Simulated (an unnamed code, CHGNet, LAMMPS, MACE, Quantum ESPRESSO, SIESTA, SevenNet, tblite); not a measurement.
## Li+ BF4- in dimethyl sulfoxide at 330 K (96 atoms): one structure in several programs

Wanted: errors of other methods on Li+ BF4- in dimethyl sulfoxide at 330 K (96 atoms). A plane-wave run serves as the reference.

Program: Quantum ESPRESSO 7.5. Level of theory: Kohn-Sham DFT, PBE, SSSP efficiency 1.3.0 pseudopotentials, plane waves. Results are calculated unless marked as measured.

## Step 1: Starting point

The cell holds 96 atoms: 18 C, 9 S, 9 O, 54 H, 1 B, 4 F and 1 Li. Its edges and angles: a = 10.470 Å, b = 10.470 Å, c = 10.470 Å, α = 90.0°, β = 90.0°, γ = 90.0°. 9 dimethyl sulfoxide, 1 Li+, 1 BF4- placed at random, at 1.15 g/cm³; overlaps pushed apart, then 10 ps at 550 K with stiff harmonic cages for PF6 and BF4 with UFF radii; Joung-Cheatham ions (J. Phys. Chem. B 112, 9020 (2008)); MMFF94 bonds, angles, torsions, charges and radii (Halgren, J. Comput. Chem. 17, 490 (1996)) in harmonic and 12-6 forms; charges of ions scaled by 0.8. Snapshot after 30 ps at 330 K and fixed volume.

## Step 2: Plane-wave reference

Input file pw.in:

```
&control
  calculation = 'scf'
  pseudo_dir = './pseudo'
  outdir = './tmp'
  disk_io = 'none'
  tprnfor = .true.
  tstress = .true.
/
&system
  ibrav = 0
  nat = 96
  ntyp = 7
  ecutwfc = 60
  ecutrho = 480
  nosym = .true.
  occupations = 'smearing'
  smearing = 'fd'
  degauss = 0.003675
/
&electrons
  conv_thr = 4.8e-07
  electron_maxstep = 100
  mixing_beta = 0.4
  mixing_mode = 'plain'
  diagonalization = 'david'
/
ATOMIC_SPECIES
C 12.011 C.upf
S 32.060 S.upf
O 15.999 O.upf
H 1.008 H.upf
B 10.810 B.upf
F 18.998 F.upf
Li 6.940 Li.upf
CELL_PARAMETERS angstrom
10.46989 0.00000 0.00000
0.00000 10.46989 0.00000
0.00000 0.00000 10.46989
ATOMIC_POSITIONS crystal
C 0.06560 0.24936 0.73910
S 0.91705 0.15904 0.77664
C 0.94559 0.19591 0.95378
O 0.81628 0.25305 0.72733
H 0.09263 0.22379 0.64930
H 0.04652 0.34991 0.74254
H 0.14640 0.23515 0.79261
H 0.00140 0.28269 0.95859
H 0.00470 0.12481 0.00194
H 0.85440 0.20824 0.00569
C 0.46599 0.67287 0.16160
S 0.53134 0.73990 0.30406
[... 80 atom lines left out ...]
F 0.21876 0.95547 0.04467
F 0.31389 0.10569 0.89160
F 0.37495 0.89284 0.89066
Li 0.72731 0.38408 0.83763
K_POINTS gamma
```

The run is started by

```
$ OMP_NUM_THREADS=1 mpirun -np 2 pw.x -in pw.in > output.txt
```

Log:

```text
Program PWSCF
     gamma-point specific algorithms are used
     Parallelization info
     sticks:   dense  smooth     PW     G-vecs:    dense   smooth      PW
     Min        7471    3731    937               687515   243183   30469
     Max        7474    3734    940               687518   243186   30472
     Sum       14945    7465   1877              1375033   486369   60941
     bravais-lattice index     =            0
     lattice parameter (alat)  =      19.7852  a.u.
     unit-cell volume          =    7745.0274 (a.u.)^3
     number of atoms/cell      =           96
     number of atomic types    =            7
     number of electrons       =       268.00
     number of Kohn-Sham states=          161
     kinetic-energy cutoff     =      60.0000  Ry
[... lines left out ...]
     scf convergence threshold =      4.8E-07
[... lines left out ...]
     number of k points=     1  Fermi-Dirac smearing, width (Ry)=  0.0037
[... lines left out ...]
     total energy              =   -1200.46111394 Ry
[... lines left out ...]
     total energy              =   -1202.94602363 Ry
[... lines left out ...]
     total energy              =   -1203.03200382 Ry
[... lines left out ...]
     total energy              =   -1203.04349181 Ry
[... lines left out ...]
     total energy              =   -1203.04349430 Ry
[... lines left out ...]
   -43.0870 -23.9909 -22.7252 -22.4850 -22.0816 -21.1782 -20.8972 -20.7883
   -20.4566 -20.4380 -20.2561 -20.2330 -20.1662 -19.8448 -15.0063 -14.9962
   -14.9393 -14.7116 -14.6929 -14.6298 -14.5081 -14.3493 -14.3417 -13.0039
[...]
4.7760   4.9131   4.9854   4.9906   5.0942   5.1198   5.2084   5.2372
     5.3218   5.3625   5.4409   5.6028   5.6296   5.6545   5.7290   5.7936
     5.8696
     the Fermi energy is     1.6862 ev
!    total energy              =   -1203.04349475 Ry
     estimated scf accuracy    <       0.00000023 Ry
     smearing contrib. (-TS)   =      -0.00000000 Ry
     internal energy E=F+TS    =   -1203.04349475 Ry
     The total energy is F=E-TS. E is the sum of the following terms:
     one-electron contribution =    -871.84628796 Ry
     hartree contribution      =     525.49130255 Ry
     xc contribution           =    -309.92849264 Ry
     ewald contribution        =    -350.06600510 Ry
     one-center paw contrib.   =    -196.69401160 Ry
     convergence has been achieved in  10 iterations
     Forces acting on atoms (cartesian axes, Ry/au):
     atom    1 type  1   force =    -0.08140085    0.00127284    0.01569329
     atom    2 type  2   force =     0.05280525    0.07531708    0.05092152
     atom    3 type  1   force =    -0.02183559   -0.01600447   -0.00019537
[...]
atom   95 type  6   force =     0.04975893   -0.02738059    0.03127633
     atom   96 type  7   force =     0.00041586    0.00678663   -0.03651336
     Total force =     0.517055     Total SCF correction =     0.000727
     Computing stress (Cartesian axis) and pressure
          total   stress  (Ry/bohr**3)                   (kbar)     P=       25.42
   0.00017140   0.00002578  -0.00000664           25.21        3.79       -0.98
   0.00002578   0.00021031   0.00001883            3.79       30.94        2.77
  -0.00000664   0.00001883   0.00013673           -0.98        2.77       20.11
     Message from routine punch:
     Nothing written, as per user request (disk_io='none')
```

The job ended after 4.7 min (2 MPI ranks of Arm Neoverse N1, shared host; peak memory 2.9 GiB; 9.4 min of CPU time).

Banners, paths, timers and routine set-up lines are dropped from the logs unmarked, and long logs keep their key lines alone; longer cuts are marked.

Numbers from this run:

- r.m.s. force component: 0.7834 eV/Å
- longest force: 3.281 eV/Å
- pressure: 2.542 GPa
- gap (highest filled to lowest empty level): 3.772 eV

## Step 3: Structure statistics

g(r), total and by pair (bins of 0.2 Å):

| r (Å) | total | H-H | H-C | H-O | H-S | H-F | H-B |
| --- | --- | --- | --- | --- | --- | --- | --- |
| 1.00 | 3.55 | 0.00 | 16.85 | 0.00 | 0.00 | 0.00 | 0.00 |
| 1.20 | 1.02 | 0.00 | 4.83 | 0.00 | 0.00 | 0.00 | 0.00 |
| 1.40 | 0.43 | 0.00 | 0.00 | 0.00 | 0.00 | 0.00 | 0.00 |
| 1.60 | 0.38 | 0.69 | 0.00 | 0.00 | 0.00 | 0.00 | 0.00 |
| 1.80 | 2.10 | 4.81 | 0.00 | 0.00 | 0.00 | 0.00 | 0.00 |
| 2.00 | 0.07 | 0.00 | 0.00 | 0.00 | 0.00 | 0.00 | 0.00 |
| 2.20 | 0.28 | 0.25 | 0.00 | 0.38 | 1.10 | 0.00 | 0.00 |
| 2.40 | 1.16 | 0.70 | 0.08 | 0.68 | 7.02 | 0.72 | 0.00 |
| 2.60 | 0.70 | 0.75 | 0.48 | 0.84 | 0.73 | 0.00 | 0.00 |
| 2.80 | 1.10 | 0.71 | 1.32 | 2.87 | 0.37 | 0.81 | 0.00 |
| 3.00 | 1.01 | 1.04 | 0.72 | 2.42 | 0.52 | 2.77 | 0.00 |
| 3.20 | 0.87 | 0.66 | 0.74 | 1.84 | 0.82 | 0.84 | 3.31 |
| 3.40 | 0.81 | 0.77 | 0.74 | 1.29 | 0.73 | 0.55 | 1.50 |
| 3.60 | 1.15 | 0.84 | 1.59 | 1.97 | 1.23 | 0.64 | 0.00 |
| 3.80 | 1.04 | 1.24 | 0.91 | 0.59 | 0.65 | 1.58 | 1.77 |
| 4.00 | 0.98 | 1.10 | 0.77 | 0.83 | 0.76 | 1.04 | 1.59 |
| 4.20 | 0.92 | 0.90 | 0.98 | 0.75 | 0.85 | 0.84 | 0.00 |
| 4.40 | 1.07 | 0.98 | 1.07 | 1.02 | 1.16 | 1.63 | 2.68 |
| 4.60 | 1.02 | 0.91 | 1.04 | 1.03 | 1.14 | 1.10 | 0.80 |
| 4.80 | 0.98 | 0.95 | 0.92 | 1.02 | 1.10 | 1.27 | 1.09 |
| 5.00 | 1.03 | 1.09 | 0.96 | 0.94 | 1.21 | 1.26 | 0.68 |

Bonds by pair of elements; cutoffs follow the first minimum of g(r), held within bounds set by covalent radii, and pairs that aren't listed don't count as bonded (cutoffs were set anew for this text, so counts can differ from the run's own analysis):

| pair A-B | cutoff (Å) | bonds | mean length (Å) | spread (Å) | shortest (Å) | B about A | A about B |
| --- | --- | --- | --- | --- | --- | --- | --- |
| H-C | 1.34 | 54 | 1.08 | 0.024 | 1.02 | 1 | 3 |
| C-S | 2.21 | 18 | 1.82 | 0.038 | 1.77 | 1 | 2 |
| O-S | 1.98 | 9 | 1.51 | 0.028 | 1.47 | 1 | 1 |
| O-Li | 2.27 | 4 | 1.91 | 0.133 | 1.76 | 0.444 | 4 |
| F-B | 1.72 | 4 | 1.42 | 0.039 | 1.38 | 1 | 4 |

How many atoms have how many bonded neighbours:

| element | mean | 1 | 2 | 3 | 4 |
| --- | --- | --- | --- | --- | --- |
| B | 4 | 0 | 0 | 0 | 1 |
| C | 4 | 0 | 0 | 0 | 18 |
| F | 1 | 4 | 0 | 0 | 0 |
| H | 1 | 54 | 0 | 0 | 0 |
| Li | 4 | 0 | 0 | 0 | 1 |
| O | 1.44 | 5 | 4 | 0 | 0 |
| S | 3 | 0 | 0 | 9 | 0 |

## Step 4: What was run beside it

The programs:
- CHGNet: machine-learned potential, published weights.
- MACE: machine-learned potential, published weights.
- Quantum ESPRESSO 7.5: plane waves; labels (QE) give functional, pseudopotential set and cutoffs of waves/density.
- SIESTA 5.4.2: numerical atomic orbitals, whose automatically made sets are far from complete, with PseudoDojo norm-conserving potentials that we converted to its format (checked against plane waves on the same files for H, C, O, Si, Ge and Ca alone); labels give functional, basis size, energy shift and mesh cutoff.
- SevenNet: machine-learned potential, published weights.
- tblite 0.8.0: extended tight binding, driven from Python.

All use the same cell and atoms; the electronic-structure runs use the same k-mesh, and an electronic temperature of 580 K (0.05 eV) where levels are smeared.

Differences are against the plane-wave reference, forces as r.m.s. over components; share is that over the reference's r.m.s. force, slope the least-squares factor from reference forces to these. Total energies of different programs have different zeros and aren't compared.

| run | Δ force, r.m.s. (meV/Å) | share (%) | slope | Δ pressure (GPa) | Δ gap (eV) | cores | CPU time | memory (GiB) |
| --- | --- | --- | --- | --- | --- | --- | --- | --- |
| reference | - | - | - | - | - | 2 | 9.4 min | 2.9 |
| CHGNet r2SCAN potential | 340 | 43.4 | 0.699 | -2.08 | - | - | - | - |
| MACE MP-0b3 medium potential | 140 | 17.9 | 0.937 | -0.537 | - | - | - | - |
| QE PBE, sssp-1.3.0-efficiency, 35/280 Ry (coarse) | 16.9 | 2.16 | 1.012 | -2.62 | -0.0013 | 2 | 4.3 min | 1.4 |
| SIESTA PBE, DZ, shift 0.01 Ry, mesh 500 Ry (coarse) | 1982 | 253 | 1.657 | 8.76 | 0.206 | - | - | - |
| SIESTA PBE, DZP, shift 0.01 Ry, mesh 500 Ry | 699 | 89.2 | 1.340 | 2.99 | 0.0949 | - | - | - |
| SIESTA PBE, DZP, shift 0.02 Ry, mesh 500 Ry | 580 | 74.1 | 1.284 | 0.918 | 0.0895 | - | - | - |
| SIESTA PBE, SZ, shift 0.01 Ry, mesh 500 Ry (coarse) | 3059 | 390 | 2.436 | 23.7 | -1.25 | - | - | - |
| SIESTA PBE, TZP, shift 0.01 Ry, mesh 500 Ry | 605 | 77.2 | 1.307 | 2.52 | 0.0791 | - | - | - |
| SevenNet l3i5 potential | 104 | 13.2 | 0.952 | -0.473 | - | - | - | - |
| tblite GFN1-xTB | 259 | 33.1 | 0.918 | -2.71 | - | - | - | - |

Rows marked coarse were listed beforehand as settings not expected to be converged; some can still land near the reference.

CPU time is summed over cores on a shared host, where runs went side by side, so it is rough. Memory under MPI is the largest rank's times the ranks.

Mean charges by element (e), by run and scheme:

| run | scheme | C | S | O | H | B | F |
| --- | --- | --- | --- | --- | --- | --- | --- |
| SIESTA PBE, DZP, shift 0.01 Ry, mesh 500 Ry | Hirshfeld | -0.09 | +0.33 | -0.27 | +0.03 | +0.09 | -0.20 |
| SIESTA PBE, DZP, shift 0.02 Ry, mesh 500 Ry | Hirshfeld | -0.06 | +0.32 | -0.25 | +0.02 | +0.02 | -0.18 |
| SIESTA PBE, TZP, shift 0.01 Ry, mesh 500 Ry | Hirshfeld | -0.09 | +0.33 | -0.28 | +0.03 | +0.11 | -0.20 |
| tblite GFN1-xTB | Mulliken | -0.04 | +0.27 | -0.49 | +0.06 | +0.74 | -0.42 |

Within one program, basis, potentials and functional, energies share a zero. Each run against its twin at the usual cutoff or grid and solver:

| run | twin | Δ energy (meV/atom) | Δ force, r.m.s. (meV/Å) | CPU time over the twin's |
| --- | --- | --- | --- | --- |
| QE PBE, sssp-1.3.0-efficiency, 35/280 Ry | sssp-1.3.0-efficiency, 60/480 Ry | 33.1 | 16.9 | 0.46 |

## Step 5: Results

```json
{
 "reference r.m.s. force component": "0.783 eV/Å",
 "nearest in forces": "QE PBE, sssp-1.3.0-efficiency, 35/280 Ry (coarse), 2.2 %",
 "farthest in forces": "SIESTA PBE, SZ, shift 0.01 Ry, mesh 500 Ry (coarse), 390 %"
}
```

What this shows: The PBE runs in local orbitals, coarse settings apart, differ by 74 % (SIESTA PBE, DZP, shift 0.02 Ry, mesh 500 Ry) to 89 % (SIESTA PBE, DZP, shift 0.01 Ry, mesh 500 Ry); basis, grid and potentials can all enter, and differences of this size make the forces unusable. Tight binding differs by 33 % (tblite GFN1-xTB); it is another model, with fitted parameters of its own, and the xTB methods hold dispersion. Machine-learned potentials differ by 13 % (SevenNet l3i5 potential) to 43 % (CHGNet r2SCAN potential); they were trained on other programs' data, some at another functional. Runs with settings chosen to be coarse differ by 2.2 % (QE PBE, sssp-1.3.0-efficiency, 35/280 Ry) to 390 % (SIESTA PBE, SZ, shift 0.01 Ry, mesh 500 Ry), their programs' other errors included. Of the electronic-structure runs, QE PBE, sssp-1.3.0-efficiency, 35/280 Ry comes nearest, at 2.2 % in 4.3 min against 9.4 min; its pressure misses by -2.6 GPa. At the same functional, gaps differ from the reference's 3.77 eV by between -1.25 and +0.21 eV. In pressure, SIESTA PBE, SZ, shift 0.01 Ry, mesh 500 Ry misses by +23.7 GPa, at the same functional. Charges hang on model, scheme and program or settings: among these rows the mean for B runs from +0.02 to +0.74 e. In the reference: filled and empty levels are parted by 3.77 eV (on the run's k-points); a semilocal functional tends to put such gaps too low. In a disordered cell it changes from sample to sample and from frame to frame. In the reference: By these cutoffs all B atoms have 4, all C atoms have 4, all F atoms have 1 and all H atoms have 1 bonded neighbour. Periodic xTB results under one method name differ between programs and library versions. The reference's pressure holds the uncorrected Pulay stress of its 60 Ry basis, so small pressure differences, and their order, may be the reference's own error. Machine-learned potentials mimic data converged in k, so the reference's own k-point error enters their differences. The network of contacts between molecules at the start is that of the classical potential that made the cell, and needn't be the one that DFT or experiment would give. The reference's PBE has no dispersion term, which matters for the binding between molecules or layers. The density was typed from a rule of thumb and may lie off the real one at this temperature. The electronic-structure runs sample only Γ, in a cell whose shortest periodic width is 10 Å.

[Also dropped from logs without a mark: logging warnings of Python, and SIESTA's first energy breakdown and zero terms.]

[Logs are printed without paths, hosts, clocks, repeated set-up lines and the standing remarks that a program may print on its own settings, such as how far it seeks lower states.]

[Hosts, paths, dates, database ids (printed as entryN), source tags and the programs' standing remarks are cut or masked in the printed files.]

[The MMFF94 radii named for the starting cell were scaled by 0.96; in molecules described by MMFF94, hydrogen bound to N, O or S took a small fixed 12-6 site in their place.]
